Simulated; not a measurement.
# Bi_Mg (0) in a 72-atom cell of MgF2 (P4_2/mnm), part 2 of 2

How does the lattice of MgF2 (P4_2/mnm) respond to Bi_Mg at charge 0, and which states lie at the filling edge? The model is a cell of 72 host atoms with 1 Mg taken out and 1 Bi put in.

Plane-wave PAW DFT, PBEsol; relaxation and single points of a defect supercell.

So far: The structure; Geometry, PBEsol.

### Step 3. Single point on the relaxed structure

Level of this step: plane-wave PAW DFT, PBEsol; single point of a neutral defect supercell on the structure relaxed with PBEsol; PAW set soft_1.

The relaxed structure is kept and the sampling changed to a 2×2×2 shifted mesh. This run also reports how far each state near the gap is spread, and the spin density at the nuclei.

The sampling is now a 2×2×2 shifted mesh.

File q0_M1.point/input.yaml:

```yaml
crystal:
  checkpoint: "../q0_M1.relax.run"
  host: checkpoint
basis:
  ecutwfc: 420
  xc_grid: 2
hamiltonian:
  xc: pbesol
  pseudopotentials: { kind: paw, paw: { folder: soft_1 }, xc_functional: pbe }
kpoints:
  mp_grid: { grid: [2, 2, 2], shift: [0.5, 0.5, 0.5] }
magnetization:
  spin_polarized: true
  initial_magnetization: 1
  spin_locking: { lock_magnetization: hard }
scf:
  occupations: { method: fermi_dirac, width: 0.01 }
  max_iter: 60
output:
  forces: true
  eigenvalues: true
  charged_corrections:
    epsilon: [2.03, 2.03, 2.06]
    static_epsilon: [5.73, 5.73, 4.84]
    defect_position: [0.5, 0.5, 0.666667]
  eigenstates: { localisation: true }
  populations: true
  efg: {}
checkpoint:
  read: "../q0_M1.relax.run"
  write: "../q0_M1.point.run"
  compress: false
  write_wavefunctions: false
  write_every: 100000
```

Command:

```sh
$ dft run input.yaml --threads 4 --pin off --max-ram 7536MiB --backend cpu --events-out ev --progress --plain --runs-dir out
```

Numbers of over 12 decimals in the logs are rounded to 6 here.

Log:

```text
[...]
crystal.checkpoint: the structure is that of <dir>, a `relax` run, at its step 7: its result, under pbesol at a charge of 0 e; 72 atoms read, 0 with a starting moment; crystal.structure_sha256 for this input is
Bi: output.efg is read without spin–orbit coupling, which moves field gradients at and beside such atoms by some per cent and up to a factor of two; PAW files take it under magnetization.noncollinear and magnetization.spin_orbit
[...]
Crystal: 72 atoms, lattice volume = 791.292 Å³
Basis set: ecut = 420 eV, 15483 PW (Γ), exchange–correlation on 128×128×128 points (8 copies of the dense FFT grid, shifted against one another)
Bands: 363, of which v1, the nominal top of the filled ones, is band 291 counted from 1 (290 counted from 0)
Symmetry: 1 space group operations
[...]
k-points: 4 of 8 (time reversal used)
[...]
Stability of the state it starts from, as read at its close in the collinear treatment: not read negative (Ritz values of 1 − χ₀K, real part plus size of imaginary part, from 1.0 to 1.3, by its mixing steps under no symmetry); [...]
Starting moments: Σ|m| = 1 μB on 72 of 72 sites; this step starts from the density that it was given
[...]
iter 1 solved again at ethr=3.67e-8 eV; its pass at ethr=3.10e-3 eV (dr2=2.13e-4 eV) is discarded
[...]
SCF iter   5: F=-94755.592633 eV  HF=-94755.592633 eV  |F-HF|=2.24e-9  |Δ(HF+E_count)|=   2.15e-8  Δρ=5.43e-7 (↑5.27e-7 ↓5.43e-7)  dr2=5.86e-9  dr2_m=1.02e-10  M=1.000 μB ∫|m|=1.028 μB  ethr=8.86e-12  ⟨swp⟩=3.5  Hψ=6852  notcnv=0
SCF 1 converged in 5 iterations: F = -94755.592633 eV  dr2 = 5.86e-9
[...]
SCF converged after 5 iterations
Magnetization: 1.0000 μB (291.0000 up, 290.0000 down)
Absolute magnetization: 1.0319 μB (∫|ρ↑−ρ↓|, with the PAW one-centre terms)
[...]
Per-site moments (μB) at R_I (Å): [(1.4679930976287787e-5, 0.818205), (1.8701469473527365e-5, 0.811111), (0.000537618, 0.818205), [... 69 left out ...]
Free energy (F): -94755.592633 eV
[...]
Internal energy: -94755.592633 eV  (E = F + TS)
E sigma→0 (E₀):  -94755.592633 eV
Fermi energy:    8.619466 (↑ 8.822412, ↓ 6.218379) eV
[...]
--- Forces (eV/Å), atoms counted from 1 ---
  atom   1  Mg    -0.00159292    -0.00500865     0.00001761
  atom   2  Mg     0.00031504     0.00005910     0.00209241
  [... 12 atoms left out ...]
  atom  15  F      0.01138434     0.00495130    -0.00015867
  [... 12 atoms left out ...]
  atom  28  F      0.00066444     0.00399500    -0.00671933
  [... 5 atoms left out ...]
  atom  34  F      0.00560169     0.00181249    -0.00259288
  atom  35  F     -0.00029722    -0.00204670     0.00088292
  [... 12 atoms left out ...]
  atom  48  F     -0.00713340     0.00085306     0.00628748
  [... 5 atoms left out ...]
  atom  54  F     -0.00202907    -0.00157846     0.00291893
  [... 1 atom left out ...]
  atom  56  Mg    -0.00373613     0.00013016     0.00229192
  [... 5 atoms left out ...]
  atom  62  Mg    -0.00550389     0.00154294     0.00007682
  [... 5 atoms left out ...]
  atom  68  Bi    -0.00214844     0.00039445    -0.00096749
  [... 2 atoms left out ...]
  atom  71  F     -0.00790617    -0.00542627     0.00087277
  [... 1 atom left out ...]
  max |Σ_I F_I| component: 3.62e-6 eV/Å
--- PAW observables at the nuclei: V_zz in 10²¹ V/m², potentials from the cell's mean, atoms counted from 1 ---
  [... 28 lines on atoms farther from the defect left out ...]
  atom  15  F  V_zz =    -5.771987   η = 0.1838   by run symmetry: allowed
            electrostatic potential = -735.768090 V   contact ρ = 3115.939851 e/Å³   contact ρ_s (e/Å³): all electrons +0.232153, valence +0.278005
  [... 24 lines on atoms farther from the defect left out ...]
  atom  28  F  V_zz =    -4.979429   η = 0.9547   by run symmetry: allowed
[...]
atom  34  F  V_zz =    -4.934886   η = 0.9791   by run symmetry: allowed
[...]
atom  35  F  V_zz =    -4.635624   η = 0.3003   by run symmetry: allowed
[...]
atom  48  F  V_zz =    -4.931442   η = 0.9724   by run symmetry: allowed
[...]
atom  54  F  V_zz =    -4.974299   η = 0.9497   by run symmetry: allowed
[...]
atom  56  Mg V_zz =    +1.014345   η = 0.8258   by run symmetry: allowed
[...]
atom  62  Mg V_zz =    +1.014763   η = 0.8239   by run symmetry: allowed
[...]
atom  68  Bi V_zz =  -180.355350   η = 0.0254   by run symmetry: allowed
[...]
atom  71  F  V_zz =    -5.779411   η = 0.1836   by run symmetry: allowed
[...]
--- Band table (eV; the first three rows and the last of 8) ---
[...]
[... further k-points left out ...]
--- Löwdin populations: 72 sites ---
  site symbol       q [e]    m [muB]
     0     Mg      8.3448     0.0001
     1     Mg      8.3438     0.0001
  [... 12 atoms left out ...]
    14      F      7.6753     0.0146
  [... 12 atoms left out ...]
    27      F      7.6908     0.0232
  [... 5 atoms left out ...]
    33      F      7.6931     0.0249
    34      F      7.7733     0.0025
  [... 12 atoms left out ...]
    47      F      7.6927     0.0247
  [... 5 atoms left out ...]
    53      F      7.6905     0.0230
  [... 1 atom left out ...]
    55     Mg      8.3449    -0.0002
  [... 5 atoms left out ...]
    61     Mg      8.3449    -0.0002
  [... 5 atoms left out ...]
    67     Bi     13.8668     0.8028
  [... 2 atoms left out ...]
    70      F      7.6756     0.0148
  [... 1 atom left out ...]
  spilling = 0.004267 (of n_electrons = 581.000000)
```

The job ended after 85 s (4 threads of Intel Xeon Platinum 8375C at 2.90GHz (Ice Lake), shared host; peak memory 5.4 GiB).

Under PBEsol at a 2×2×2 shifted mesh the largest force component on this structure is 0.01 eV/Å.

From eigenstates.tsv, first k-point; energies on the run's zero. The participation number counts the atoms that a state is spread over, of 72; bands count from 0.

```tsv
spin	band	energy (eV)	occupation	participation	largest share on	share
down	284	2.281	1.00	19.2	F39	0.12
down	285	2.294	1.00	20.4	F9	0.11
down	286	2.311	1.00	24.6	F3	0.10
down	287	2.363	1.00	20.8	F29	0.10
down	288	2.514	1.00	35.5	F23	0.05
down	289	3.334	1.00	8.6	Bi68	0.20
down	290	9.113	0.00	4.4	Bi68	0.45
down	291	9.681	0.00	6.7	Bi68	0.34
down	292	9.939	0.00	9.0	Bi68	0.29
down	293	10.518	0.00	29.2	Bi68	0.14
down	294	11.565	0.00	57.7	Bi68	0.03
up	285	2.289	1.00	20.8	F9	0.10
up	286	2.304	1.00	22.1	F3	0.11
up	287	2.356	1.00	20.5	F29	0.10
up	288	2.507	1.00	35.5	F23	0.05
up	289	3.184	1.00	9.1	Bi68	0.18
up	290	8.138	1.00	4.0	Bi68	0.47
up	291	9.506	0.00	6.1	Bi68	0.35
up	292	9.711	0.00	6.8	Bi68	0.33
up	293	10.430	0.00	47.3	Bi68	0.09
up	294	11.521	0.00	56.4	Mg50	0.03
up	295	11.584	0.00	55.2	F5	0.03
```

Under PBEsol at the first k-point of a 2×2×2 shifted mesh, the highest filled state is spin up, spread over 4 of 72 atoms, and the lowest empty one, 0.97 eV above it, is spin down, spread over 4 of 72 atoms.

Löwdin populations of the atoms near the centre, and their excess over far atoms of the same element, which can also hold differences between inequivalent host sites (the log counts sites from 0):

```tsv
atom	distance from the centre (Å)	electrons	excess
Bi68	0.01	13.867	-
F71	2.25	7.676	-0.101
F15	2.26	7.675	-0.101
F28	2.35	7.691	-0.086
F54	2.35	7.690	-0.086
F34	2.35	7.693	-0.083
F48	2.37	7.693	-0.084
Mg56	3.18	8.345	0.000
```

The largest moments in the atoms' spheres: Bi68 0.14, F34 0.03, F48 0.03, F28 0.03, F54 0.03, F71 0.02 μB.

Contact couplings A = (2/3) μ0 ge μB gN μN ρs / (2S h), for each element's most abundant magnetic isotope:

```tsv
atom	isotope	distance from the centre (Å)	contact spin density (e/Å³)	A (MHz)
Bi68	209Bi	0.01	-11.2	-1217.2
F34	19F	2.35	0.567	353.5
F48	19F	2.37	0.561	349.6
F28	19F	2.35	0.524	326.5
F54	19F	2.35	0.518	322.7
F53	19F	3.52	0.247	154.2
F33	19F	3.51	0.241	150.0
F71	19F	2.25	0.239	149.3
F15	19F	2.26	0.232	144.7
F51	19F	3.51	0.0901	56.2
```

From the caveats of place-levels on the PBEsol run of this state at a 2×2×2 shifted mesh, each cut to its opening words:

- charge 0 (1 μB): its alignment with the host at atomic sites is doubtful: the mean over the far sites moves by +0.0530 eV from their farther parts to their nearer, more than [...]
- charge 0 (1 μB): its displacements don't fall off away from the defect: farther atoms stand 0.019 Å off the host's places
- charge 0 (1 μB): flagged: stability check not made

### Step 4. Results

| Item | Value |
| --- | --- |
| charge | 0 |
| total moment | 1.00 μB, locked in the input |
| energy gained in the first finished relaxation of this state as set up | 6.15 eV, from the randomly displaced start |
| largest displacement from the ideal sites | 0.43 Å |
| neighbours of Bi68 | F 2.25, F 2.26, F 2.35, F 2.35, F 2.36, F 2.36 Å |
| move of Bi68 off its site | 0.00 Å |
| highest filled state at the first k-point | spin up, spread over 4 of 72 atoms |
| lowest empty state at the first k-point | 0.97 eV above it, spin down, spread over 4 of 72 atoms |
| largest contact hyperfine coupling | -1217 MHz (209Bi, Bi68) |

**Reading.** At charge 0 the cell relaxes by 6.15 eV from its start (a figure that depends in part on that start) in its first finished relaxation; after the last one (PBEsol) atoms stand up to 0.43 Å from the ideal sites; at the first k-point the highest filled state is spread over 4 of 72 atoms and the lowest empty one lies 0.97 eV above it. place-levels (PBEsol) holds charge 0 at 1 μB, and puts (+1/0) at 5.45 eV and (0/−1) at 6.51 eV above the valence top, with a gap of 6.89 eV. The energy fell by 6.146 eV from the randomly displaced start; against the sites as typed, F48 ends farthest off, by 0.43 Å, once the mean shift is taken out. What this leaves open: PBEsol makes the gap too small and tends to spread out bound carriers; spin–orbit coupling, which can matter with heavy atoms, is left out.

[Logs are printed without paths, hosts, clocks, repeated set-up lines and the standing remarks that a program may print on its own settings, such as how far it seeks lower states.]

[Hosts, paths, dates, database ids (printed as entryN), source tags and the programs' standing remarks are cut or masked in the printed files.]

[A defect's name tells the site on which it was built; relaxed atoms can leave that site.]

[For some hosts the program warned that the k-mesh of the response run may be too coarse for force constants and the static dielectric constant; such warnings are not shown here.]
